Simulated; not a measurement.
**Charge state −1 of H_i (bond centre, by O) in HfO2 (P2_1/c)**

One charge state (−1) of a hydrogen interstitial in HfO2 (P2_1/c), run in a cell of 96 host atoms with 1 H put in.

Program: an electronic-structure code. Level of theory: plane-wave PAW DFT, r2SCAN and PBEsol; relaxation and single points of a defect supercell at fixed charge in a uniform background. Results are calculated unless marked as measured.

**1. Starting point**

The cell holds 97 atoms: 32 Hf, 64 O and 1 H. Its edges and angles: a = 10.229 Å, b = 10.363 Å, c = 10.593 Å, α = 90.0°, β = 99.5°, γ = 90.0°. It derives from HfO2 (space group P2_1/c). Nearest the centre at fractional (0.586, 0.657, 0.389): H97 at 0.00 Å, Hf73 at 1.02 Å, O84 at 1.02 Å, O91 at 2.17 Å, O35 at 2.24 Å, O81 at 2.27 Å, O78 at 2.57 Å, Hf88 at 2.66 Å. The cell carries charge −1.

Known beforehand: the electronic dielectric constant, principal values (4.69, 5.07, 5.10), and the static one, principal values (14.94, 18.84, 20.97), from a response run on this crystal (DFPT, PBEsol) at that run's own cell.

The cell's shortest repeat is 10.2 Å.

Spin is on, and the cell's moment is fixed at 2 μB.

**2. Relaxing the atoms, r2SCAN**

Each atom starts 0.05 Å or so off its site in a random direction. Forces are taken at one point at (¼, ¼, ¼). The cell holds 1 electron more than the neutral one, with a uniform background that keeps it neutral on the whole. The moment is locked at 2 μB to get this spin state; other moments, where tried, are runs of their own.

Input file qm1_M2.relax/input.yaml:

```yaml
crystal:
  lattice:
    - [5.1147261, 0.0, 0.00439019]
    - [0.0, 5.18131446, 0.0]
    - [-0.87521973, 0.0, 5.22383692]
  atoms:
    - { symbol: Hf, position: [0.27617736, 0.45817268, 0.70826145] }
    - { symbol: Hf, position: [0.72382264, 0.95817268, 0.79173855] }
    - { symbol: Hf, position: [0.72382264, 0.54182732, 0.29173855] }
    - { symbol: Hf, position: [0.27617736, 0.04182732, 0.20826145] }
    - { symbol: O, position: [0.44799702, 0.74237159, 0.97842199] }
    - { symbol: O, position: [0.55200298, 0.24237159, 0.52157801] }
    - { symbol: O, position: [0.55200298, 0.25762841, 0.02157801] }
    - { symbol: O, position: [0.44799702, 0.75762841, 0.47842199] }
    - { symbol: O, position: [0.06994267, 0.3334755, 0.34426316] }
    - { symbol: O, position: [0.93005733, 0.8334755, 0.15573684] }
    - { symbol: O, position: [0.93005733, 0.6665245, 0.65573684] }
    - { symbol: O, position: [0.06994267, 0.1665245, 0.84426316] }
  supercell: [2, 2, 2]
  defects:
    - { interstitial: { symbol: H, position: [0.586124, 0.656826, 0.38854] } }
total_charge: -1
basis:
  ecutwfc: 500
  xc_grid: 2
hamiltonian:
  xc: r2scan
  pseudopotentials: { kind: paw, paw: { folder: soft_1 } }
kpoints:
  mp_grid: { grid: [1, 1, 1], shift: [0.25, 0.25, 0.25] }
magnetization:
  spin_polarized: true
  initial_magnetization: 2
  spin_locking: { lock_magnetization: hard }
scf:
  occupations: { method: fixed }
  max_iter: 100
output:
  forces: true
  charged_corrections:
    epsilon: [[5.04, 0.0, 0.14], [0.0, 5.07, 0.0], [0.14, 0.0, 4.75]]
    static_epsilon: [[20.65, 0.0, 1.35], [0.0, 18.84, 0.0], [1.35, 0.0, 15.26]]
relax:
  f_tol: 0.02
  max_steps: 80
  random_displacement: { amplitude: 0.05, seed: 6821 }
checkpoint:
  write: "../qm1_M2.relax.run"
  compress: false
  write_wavefunctions: true
  write_every: 100000
```

The run is started by

```
dft run input.yaml --threads 6 --pin off --max-ram 37683MiB --backend cuda --events-out ev --progress --plain --runs-dir out
```

Numbers of over 12 decimals in the logs are rounded to 6 here.

The program printed:

```text
[... repeated set-up lines and file paths are left out, and long positions are rounded to six places ...]
Warning: This run holds its total moment fixed (magnetization.spin_locking.lock_magnetization: hard) and mixes its density by anderson or broyden (scf.mixing.algorithm, typed or taken by auto). [...]
Engine: dft, x86_64-unknown-linux-gnu
Pseudopotentials: kind: paw
Pseudopotential: Hf, paw, valence charge 26, recommended cutoff 500 eV (meta_gga), soft_1/Hf.paw
Pseudopotential: O, paw, valence charge 6, recommended cutoff 500 eV (meta_gga), soft_1/O.paw
Pseudopotential: H, paw, valence charge 1, recommended cutoff 500 eV (meta_gga), soft_1/H.paw
Functional definition: r2SCAN
  parameter k0 = 0.174
  parameter k1 = 0.065
  parameter a1 = 4.9479
  exchange = r2scan_x(k0 = k0, k1 = k1, a1 = a1)
  correlation = r2scan_c
device memory: the entry about to start is reckoned to put 11.6 GiB on a device that reports 54.4 GiB free
GPU FFT provider: cuFFT
GPU libraries: cuBLAS 13.8.2, cuFFT 12.4.0, cuSOLVER 12.3.4
Crystal: 97 atoms, lattice volume = 1107.655 Å³
Basis set: ecut = 500 eV, 28081 PW (Γ), exchange–correlation on 150×160×160 points (8 copies of the dense FFT grid, shifted against one another)
Bands: 732, of which v1, the nominal top of the filled ones, is band 609 counted from 1 (608 counted from 0)
Symmetry: 1 space group operations
k-points: 1
Non-local potential: Hf, projectors of the file, l = 0: 3, l = 1: 2, l = 2: 2, l = 3: 3
Non-local potential: O, projectors of the file, l = 0: 2, l = 1: 2, l = 2: 1
Non-local potential: H, projectors of the file, l = 0: 2, l = 1: 1
PAW form: soft (Blöchl's): semilocal exchange-correlation on the pseudo side does not see the compensation charge
PAW frozen core: Hf, regenerated for the run's functional (the file was generated under x = pbe(κ = 0.804, μ = 0.219515), c = pbe(β = 0.066725))
PAW frozen core: O, regenerated for the run's functional (the file was generated under x = pbe(κ = 0.804, μ = 0.219515), c = pbe(β = 0.066725))
PAW one-centre angular grid: Hf, 974 points (default); XC on 224 Gauss nodes
PAW one-centre angular grid: O, 302 points (default); XC on 160 Gauss nodes
PAW one-centre angular grid: H, 302 points (default); XC on 160 Gauss nodes
Initial density: superposition of atomic densities (chi_scale 0.1, normalization cell, long waves kept (reshape's long-wave potential 0.08 eV rms))
Starting moments: Σ|m| = 2 μB on 97 of 97 sites
Initial wavefunctions: pseudopotential atomic-orbital guess
GPU buffer pool allocated for 480000 grid points (all kernels)
GPU transforms: local potential: pruned to the plane-wave sphere, on 75×75×80; band sums: pruned to the plane-wave sphere, on 75×80×80
Functional: x = r2scan, c = r2scan; τ floored in thin density (d = 2e-4 eV/Å³)
SCF iter   1: F=—  HF=-540059.967508 eV  |F-HF|=—  |Δ(HF+E_count)|=         —  Δρ=4.56e-2 (↑4.56e-2 ↓4.47e-2)  dr2=7.49e1  dr2_τ=1.57e0  dr2_m=4.69e-1  M=2.000 μB ∫|m|=2.117 μB  β_m=1.20  ethr=3.10e-3  ⟨swp⟩=4.0  Hψ=5136  notcnv=0  defer=231
preconditioner: auto → Resta (q_TF=auto, 2.772 Å⁻¹)  ε∞=4.6  [insulator: Δε(μ)=0.197 eV  Ē_g=19.957 eV  n_scr=414 (ndim 8)  ℏωp=37.9 eV  f_vac=0.009  ε∞_Penn≈4.6]
spin=Collinear: Resta preconditioning applied to the charge; magnetization (m = ρ↑ − ρ↓) channel mixes plain (no charge-response kernel on spin).
SCF iter   2: F=—  HF=-540053.445610 eV  |F-HF|=—  |Δ(HF+E_count)|=    6.52e0  Δρ=3.04e-2 (↑3.02e-2 ↓3.04e-2)  dr2=3.43e1  dr2_τ=4.55e-1  dr2_m=1.88e-2  M=2.000 μB ∫|m|=2.156 μB  β_m=1.20  ethr=3.10e-3  ⟨swp⟩=2.0  Hψ=2823  notcnv=0  defer=239  κ⁻¹=1.0e0(r=1)
SCF iter   3: F=—  HF=-540052.039491 eV  |F-HF|=—  |Δ(HF+E_count)|=    1.41e0  Δρ=1.68e-2 (↑1.68e-2 ↓1.42e-2)  dr2=1.22e1  dr2_τ=2.46e-1  dr2_m=2.78e-1  M=2.000 μB ∫|m|=2.205 μB  β_m=1.20  ethr=2.82e-3  ⟨swp⟩=3.0  Hψ=3216  notcnv=0  defer=239  κ⁻¹=1.5e-1(r=2)
SCF iter   4: F=—  HF=-540051.750381 eV  |F-HF|=—  |Δ(HF+E_count)|=   2.89e-1  Δρ=1.13e-2 (↑1.13e-2 ↓1.10e-2)  dr2=7.38e0  dr2_τ=6.67e-2  dr2_m=1.10e-2  M=2.000 μB ∫|m|=2.131 μB  β_m=1.20  ethr=1.00e-3  ⟨swp⟩=2.0  Hψ=2796  notcnv=0  defer=238  κ⁻¹=3.1e-2(r=3)
SCF iter   5: F=—  HF=-540051.470428 eV  |F-HF|=—  |Δ(HF+E_count)|=   2.80e-1  Δρ=9.58e-3 (↑9.58e-3 ↓4.03e-3)  dr2=4.46e0  dr2_τ=1.16e-1  dr2_m=1.95e-1  M=2.000 μB ∫|m|=2.276 μB  β_m=1.20  ethr=6.06e-4  ⟨swp⟩=4.0  Hψ=3491  notcnv=0  defer=242  κ⁻¹=5.2e-3(r=4)
SCF iter   6: F=—  HF=-540051.209946 eV  |F-HF|=—  |Δ(HF+E_count)|=   2.60e-1  Δρ=4.09e-3 (↑4.09e-3 ↓3.32e-3)  dr2=5.45e-1  dr2_τ=8.57e-3  dr2_m=1.30e-2  M=2.000 μB ∫|m|=2.121 μB  β_m=1.20  ethr=3.67e-4  ⟨swp⟩=2.5  Hψ=3438  notcnv=0  defer=242  κ⁻¹=3.3e-3(r=5)
SCF iter   7: F=—  HF=-540051.319325 eV  |F-HF|=—  |Δ(HF+E_count)|=   1.09e-1  Δρ=2.94e-3 (↑2.94e-3 ↓2.70e-3)  dr2=2.84e-1  dr2_τ=4.19e-3  dr2_m=2.10e-3  M=2.000 μB ∫|m|=2.114 μB  β_m=1.20  ethr=4.48e-5  ⟨swp⟩=4.0  Hψ=2446  notcnv=0  defer=242  κ⁻¹=1.7e-3(r=6)
SCF iter   8: F=—  HF=-540051.378747 eV  |F-HF|=—  |Δ(HF+E_count)|=   5.94e-2  Δρ=1.67e-3 (↑1.50e-3 ↓1.67e-3)  dr2=9.95e-2  dr2_τ=1.53e-3  dr2_m=2.41e-3  M=2.000 μB ∫|m|=2.125 μB  β_m=1.20  ethr=2.33e-5  ⟨swp⟩=3.5  Hψ=3229  notcnv=0  defer=242  κ⁻¹=4.3e-4(r=7)
SCF iter   9: F=—  HF=-540051.380902 eV  |F-HF|=—  |Δ(HF+E_count)|=   2.16e-3  Δρ=1.02e-3 (↑9.83e-4 ↓1.02e-3)  dr2=4.79e-2  dr2_τ=5.14e-4  dr2_m=1.00e-3  M=2.000 μB ∫|m|=2.122 μB  β_m=1.20  ethr=8.17e-6  ⟨swp⟩=2.5  Hψ=2649  notcnv=0  defer=242  κ⁻¹=2.6e-4(r=8)
SCF iter  10: F=—  HF=-540051.380374 eV  |F-HF|=—  |Δ(HF+E_count)|=   5.29e-4  Δρ=4.23e-4 (↑4.23e-4 ↓3.96e-4)  dr2=7.72e-3  dr2_τ=1.57e-4  dr2_m=3.35e-4  M=2.000 μB ∫|m|=2.119 μB  β_m=1.20  ethr=3.94e-6  ⟨swp⟩=3.0  Hψ=2447  notcnv=0  defer=242  κ⁻¹=1.2e-4(r=8)
SCF iter  11: F=—  HF=-540051.384938 eV  |F-HF|=—  |Δ(HF+E_count)|=   4.56e-3  Δρ=2.86e-4 (↑2.86e-4 ↓2.64e-4)  dr2=3.75e-3  dr2_τ=5.27e-5  dr2_m=5.11e-5  M=2.000 μB ∫|m|=2.119 μB  β_m=1.20  ethr=6.34e-7  ⟨swp⟩=2.0  Hψ=2678  notcnv=0  defer=242  κ⁻¹=4.3e-5(r=8)
SCF iter  12: F=—  HF=-540051.386193 eV  |F-HF|=—  |Δ(HF+E_count)|=   1.26e-3  Δρ=1.79e-4 (↑1.79e-4 ↓1.66e-4)  dr2=9.85e-4  dr2_τ=2.25e-5  dr2_m=2.17e-5  M=2.000 μB ∫|m|=2.119 μB  β_m=1.20  ethr=3.08e-7  ⟨swp⟩=3.0  Hψ=2452  notcnv=0  defer=242  κ⁻¹=1.5e-5(r=8)
SCF iter  13: F=—  HF=-540051.386786 eV  |F-HF|=—  |Δ(HF+E_count)|=   5.92e-4  Δρ=1.23e-4 (↑1.23e-4 ↓1.20e-4)  dr2=4.96e-4  dr2_τ=8.32e-6  dr2_m=6.00e-6  M=2.000 μB ∫|m|=2.119 μB  β_m=1.20  ethr=8.09e-8  ⟨swp⟩=2.0  Hψ=2253  notcnv=0  defer=242  κ⁻¹=2.1e-5(r=8)
[...]
SCF iter   1: F=—  HF=-540064.833246 eV  |F-HF|=—  |Δ(HF+E_count)|=         —  Δρ=7.03e-5 (↑7.03e-5 ↓6.94e-5)  dr2=1.18e-4  dr2_τ=2.97e-4  dr2_m=1.23e-6  M=2.000 μB ∫|m|=2.129 μB  β_m=1.20  ethr=5.18e-8  ⟨swp⟩=5.0  Hψ=3426  notcnv=0  defer=242
SCF iter   2: F=—  HF=-540064.840172 eV  |F-HF|=—  |Δ(HF+E_count)|=   6.93e-3  Δρ=4.78e-5 (↑4.78e-5 ↓4.76e-5)  dr2=5.32e-5  dr2_τ=9.89e-7  dr2_m=2.15e-8  M=2.000 μB ∫|m|=2.129 μB  β_m=1.20  ethr=9.71e-9  ⟨swp⟩=2.0  Hψ=2846  notcnv=0  defer=234  κ⁻¹=1.0e0(r=1)
SCF iter   3: F=—  HF=-540064.840164 eV  |F-HF|=—  |Δ(HF+E_count)|=   7.68e-6  Δρ=2.51e-5 (↑2.48e-5 ↓2.51e-5)  dr2=1.21e-5  dr2_τ=2.50e-7  dr2_m=2.36e-8  M=2.000 μB ∫|m|=2.129 μB  β_m=1.20  ethr=4.37e-9  ⟨swp⟩=2.0  Hψ=2272  notcnv=0  defer=234  κ⁻¹=5.5e-2(r=2)
SCF iter   4: F=—  HF=-540064.840165 eV  |F-HF|=—  |Δ(HF+E_count)|=   5.04e-7  Δρ=1.08e-5 (↑1.08e-5 ↓1.08e-5)  dr2=2.53e-6  dr2_τ=4.40e-8  dr2_m=4.52e-9  M=2.000 μB ∫|m|=2.129 μB  β_m=1.20  ethr=9.96e-10  ⟨swp⟩=2.5  Hψ=2448  notcnv=0  defer=234  κ⁻¹=1.4e-3(r=3)
SCF iter   5: F=—  HF=-540064.840165 eV  |F-HF|=—  |Δ(HF+E_count)|=   4.83e-7  Δρ=5.66e-6 (↑5.66e-6 ↓5.66e-6)  dr2=6.94e-7  dr2_τ=1.50e-8  dr2_m=6.54e-9  M=2.000 μB ∫|m|=2.129 μB  β_m=1.20  ethr=2.08e-10  ⟨swp⟩=2.0  Hψ=2192  notcnv=0  defer=234  κ⁻¹=7.6e-4(r=4)
SCF iter   6: F=—  HF=-540064.840165 eV  |F-HF|=—  |Δ(HF+E_count)|=   1.92e-7  Δρ=2.45e-6 (↑2.45e-6 ↓2.36e-6)  dr2=2.67e-7  dr2_τ=2.64e-9  dr2_m=1.34e-9  M=2.000 μB ∫|m|=2.129 μB  β_m=1.20  ethr=5.70e-11  ⟨swp⟩=2.0  Hψ=2081  notcnv=0  defer=234  κ⁻¹=1.4e-4(r=5)
SCF iter   7: F=-540064.840165 eV  HF=-540064.840165 eV  |F-HF|=1.61e-8  |Δ(HF+E_count)|=  9.31e-10  Δρ=1.16e-6 (↑1.10e-6 ↓1.16e-6)  dr2=6.83e-8  dr2_τ=6.85e-10  dr2_m=4.92e-10  M=2.000 μB ∫|m|=2.129 μB  ethr=8.21e-12  ⟨swp⟩=3.0  Hψ=4933  notcnv=0
SCF 21 converged in 7 iterations: F = -540064.840165 eV  dr2 = 6.83e-8
relax step  21: F+E_penalty+E_count = -540064.84016535 eV  Δ(F+E_penalty+E_count) = -7.739e-5 eV  max|allowed force component| = 9.655e-3 eV/Å  Δτ_max = 0.0013 Å  (7 SCF iters, accepted)
NSCF: frozen V_eff on 1 k-points
the band table was solved once a step of the walk had ended and its energy, with any forces and stress, was formed, with the checks that follow a solve (5997 applications of the Hamiltonian). They found nothing against the state; [...]
iter 1 solved again at ethr=5.56e-12 eV; its pass at ethr=3.10e-3 eV (dr2=6.78e-8 eV) is discarded
SCF iter   1: F=—  HF=-540064.840165 eV  |F-HF|=—  |Δ(HF+E_count)|=         —  Δρ=1.16e-6 (↑1.10e-6 ↓1.16e-6)  dr2=6.83e-8  dr2_τ=6.85e-10  dr2_m=4.91e-10  M=2.000 μB ∫|m|=2.129 μB  β_m=1.20  ethr=5.56e-12  ⟨swp⟩=2.0  Hψ=5280  notcnv=0
SCF iter   2: F=-540064.840165 eV  HF=-540064.840165 eV  |F-HF|=1.28e-9  |Δ(HF+E_count)|=   1.98e-9  Δρ=8.26e-7 (↑8.10e-7 ↓8.26e-7)  dr2=3.50e-8  dr2_τ=3.51e-10  dr2_m=7.88e-11  M=2.000 μB ∫|m|=2.129 μB  ethr=5.56e-12  ⟨swp⟩=3.0  Hψ=3716  notcnv=0
SCF 22 converged in 2 iterations: F = -540064.840165 eV  dr2 = 3.50e-8
NSCF: frozen V_eff on 1 k-points
the band table was solved once a step of the walk had ended and its energy, with any forces and stress, was formed, with the checks that follow a solve (4556 applications of the Hamiltonian). They found nothing against the state; [...]
SCF converged after 2 iterations
Stability not checked: this state was not tested for a lower state beside it, because the mixer in use, unlike msr1, does not test its closes by its own steps (another_mixer; see scf.mixing.algorithm and scf.lower_state_search)
Magnetization: 2.0000 μB (610.0000 up, 608.0000 down)
Absolute magnetization: 2.1584 μB (∫|ρ↑−ρ↓|, with the PAW one-centre terms)
Spin contamination: 0.0022 ħ² per cell (⟨S²⟩ above its minimum at these occupations)
Per-site moments (μB) at R_I (Å): [(0.00681159, 0.831378), (0.00560372, 0.831140), (0.00763113, 0.840797), [... 94 left out ...]
Free energy (F): -540064.840165 eV
Harris-Foulkes:  -540064.840165 eV  (|F-HF|=1.28e-9)
Internal energy: -540064.840165 eV  (E = F + TS)
E sigma→0 (E₀):  -540064.840165 eV
Fermi energy:    17.363943 (↑ 17.363943, ↓ 12.506652) eV
--- Per-component energies (eV) ---
  E_band       = -2175.037888
  E_kinetic    = 23913.061403
  E_local      = -236640.222109  (includes V_loc(G=0)·N_el)
  E_nonlocal   = 5274.624555
  E_hartree    = 112537.048698
  E_xc         = -12653.386341
  E_vxc        = -15577.647733  (∫ρ·V_xc dr)
  E_paw        = -257710.180987  (= ΣΔE_a)
  E_vpaw       = -5081.054468  (= ΣTr[D̂ρ^β])
  E_aug_tail   = 0.020210  (compensation charges beyond the density's cutoff)
  E_vtau       = 862.085452  (kinetic-family band-sum trace: ∫τ·v_τ [+ j·A + Jᵃ·Aᵃ] dr)
  E_ewald      = -174794.051094
  E_core_change = 8.245500  (= ΣΔE_core)
  E_smearing   = -0.000000  (= −TS)
  E_closure    = 0.000000  (closes the sum)
  E_deformation_potential = -22.217562  (in the stress; not in F)
  Σ components = -540064.840165   (vs F -540064.840165, Δ=0.00e0)
--- Forces (eV/Å), atoms counted from 1 ---
  atom   1  Hf    -0.00251734    -0.00133184    -0.00178666
  atom   2  Hf     0.00578208    -0.00106530    -0.00198723
  [... 32 atoms left out ...]
  atom  35  O     -0.00128813     0.00339862    -0.00086316
  [... 37 atoms left out ...]
  atom  73  Hf    -0.00875581     0.00020914     0.00331806
  [... 3 atoms left out ...]
  atom  77  O      0.00129674    -0.00350010    -0.00409909
  atom  78  O     -0.00318755     0.00147416     0.00341570
  [... 2 atoms left out ...]
  atom  81  O      0.00477295    -0.00280142    -0.00002001
  [... 2 atoms left out ...]
  atom  84  O      0.00280855     0.00129529     0.00193551
  [... 3 atoms left out ...]
  atom  88  Hf    -0.00105846     0.00314746    -0.00229685
  [... 2 atoms left out ...]
  atom  91  O     -0.00143488     0.00022790    -0.00476418
  [... 5 atoms left out ...]
  atom  97  H      0.00127605    -0.00156606    -0.00056802
  max |Σ_I F_I| component: 3.90e-3 eV/Å
--- Charged-cell corrections in eV (Makov–Payne, q = -1.000 e, ε = [[20.650, 0.000, 1.350], [0.000, 18.840, 0.000], [1.350, 0.000, 15.260]]) ---
  F (periodic)     = -540064.840165  (uncorrected; the corrections below are reported, never added to it)
  E_corr1          = +0.108513  (monopole, q²α_M/2ε̄L, of the cell on which ε is isotropic)
  F Makov-Payne    = -540064.731652  (F + E_corr1; no measured alignment; for a localised charge, not one spread in a band: unchecked)
  no potential alignment in this run, which stands beside a crystal: run the host's input off dft write-host-input, and read the two finished runs by dft place-levels (neither reads a slab, a wire or a sheet, whose cell leaves a vacuum)
--- Band table (eV) ---
  k-point 0 ↑: bands = ["-49.5188", "-49.4745", "-49.3599", "-49.3506", [... 724 left out ...] "21.8690", "21.8996", "22.0392", "22.1235"]
  k-point 0 ↓: bands = ["-49.5034", "-49.4676", "-49.3509", "-49.3423", [... 724 left out ...] "21.8953", "21.9285", "22.0639", "22.1478"]
--- Relaxed structure (21 steps of the walk, 19 accepted, 0 SCFs on fresh bases) ---
  F+E_penalty+E_count = -540064.84016535 eV   max|allowed force component| = 9.655e-3 eV/Å
  atoms:
    - { symbol: Hf, position: [0.136329, 0.225658, 0.353774] }
    - { symbol: Hf, position: [0.352275, 0.469941, 0.394361] }
    [... 32 atoms left out ...]
    - { symbol: O, position: [0.468534, 0.829271, 0.329609] }
    [... 37 atoms left out ...]
    - { symbol: Hf, position: [0.650892, 0.726178, 0.344967] }
    [... 3 atoms left out ...]
    - { symbol: O, position: [0.727863, 0.870583, 0.488294] }
    - { symbol: O, position: [0.794252, 0.622850, 0.251951] }
    [... 2 atoms left out ...]
    - { symbol: O, position: [0.539402, 0.668280, 0.169913] }
    [... 2 atoms left out ...]
    - { symbol: O, position: [0.519378, 0.601173, 0.429762] }
    [... 3 atoms left out ...]
    - { symbol: Hf, position: [0.642016, 0.518314, 0.609521] }
    [... 2 atoms left out ...]
    - { symbol: O, position: [0.774931, 0.627033, 0.510707] }
    [... 5 atoms left out ...]
    - { symbol: H, position: [0.465901, 0.671916, 0.453933] }
```

Elapsed: 77 s, on 1 × NVIDIA H100 80GB HBM3 with 6 threads of AMD EPYC 7R13 (Zen 3), shared host; peak memory 4.3 GiB; 2.6 min of CPU time.

Relaxation path:

```
step  energy less that of the first step (eV)  largest force component (eV/Å)
   1                                   0.0000                         25.7929
   2                                  -8.7113                          8.5173
   3                                 -11.1465                          3.6208
   4                                 -11.9103                          1.8004
   5                                 -12.2662                          1.9096
   6                                 -12.6750                          1.7104
   7                                 -13.0820                          1.7984
   8                                 -13.3119                          0.4265
   9                                 -13.3755                          0.1788
  10                                 -13.3857                          0.4134
  11                                 -13.3907                          0.2127
  12                                 -13.4006                          0.0944
  13                                 -13.4062                          0.1433
  14                                 -13.3467                          0.5768
  15                                 -13.4228                          0.2165
  16                                 -13.4469                          0.1496
  17                                 -13.1405                          1.0943
  18                                 -13.4488                          0.1419
  19                                 -13.4523                          0.0416
  20                                 -13.4530                          0.0304
  21                                 -13.4531                          0.0097
```

Relaxation steps 14, 17 were tried and not accepted.

The atoms that moved most (Å, from the sites as typed, ahead of the random displacement, the mean shift of all atoms taken out):

```
atom      dx      dy      dz  length
 H97  -1.347   0.159   0.676   1.516
 O84  -0.175   0.188   0.074   0.268
 O78   0.200   0.020  -0.098   0.223
Hf73   0.144  -0.028  -0.101   0.179
 Hf2  -0.099  -0.092  -0.022   0.137
 O33   0.071   0.047  -0.041   0.094
Hf88   0.028  -0.024   0.051   0.063
 O11   0.029   0.050  -0.014   0.059
```

The largest force component ends at 0.0097 eV/Å, within the tolerance of 0.02 eV/Å. The energy fell by 13.45 eV, counted from the randomly displaced start.

Neighbours of H97 at the end:

```
atom  distance (Å)
 O84         0.974
 O35         2.099
 O43         2.154
 O93         2.309
 Hf2         2.427
Hf73         2.439
 O30         2.618
Hf39         2.684
Hf88         2.742
```

(Continued in part 2 of 2.)

[Logs are printed without paths, hosts, clocks, repeated set-up lines and the standing remarks that a program may print on its own settings, such as how far it seeks lower states.]

[Hosts, paths, dates, database ids (printed as entryN), source tags and the programs' standing remarks are cut or masked in the printed files.]

[A defect's name tells the site on which it was built; relaxed atoms can leave that site.]

[For some hosts the program warned that the k-mesh of the response run may be too coarse for force constants and the static dielectric constant; such warnings are not shown here.]
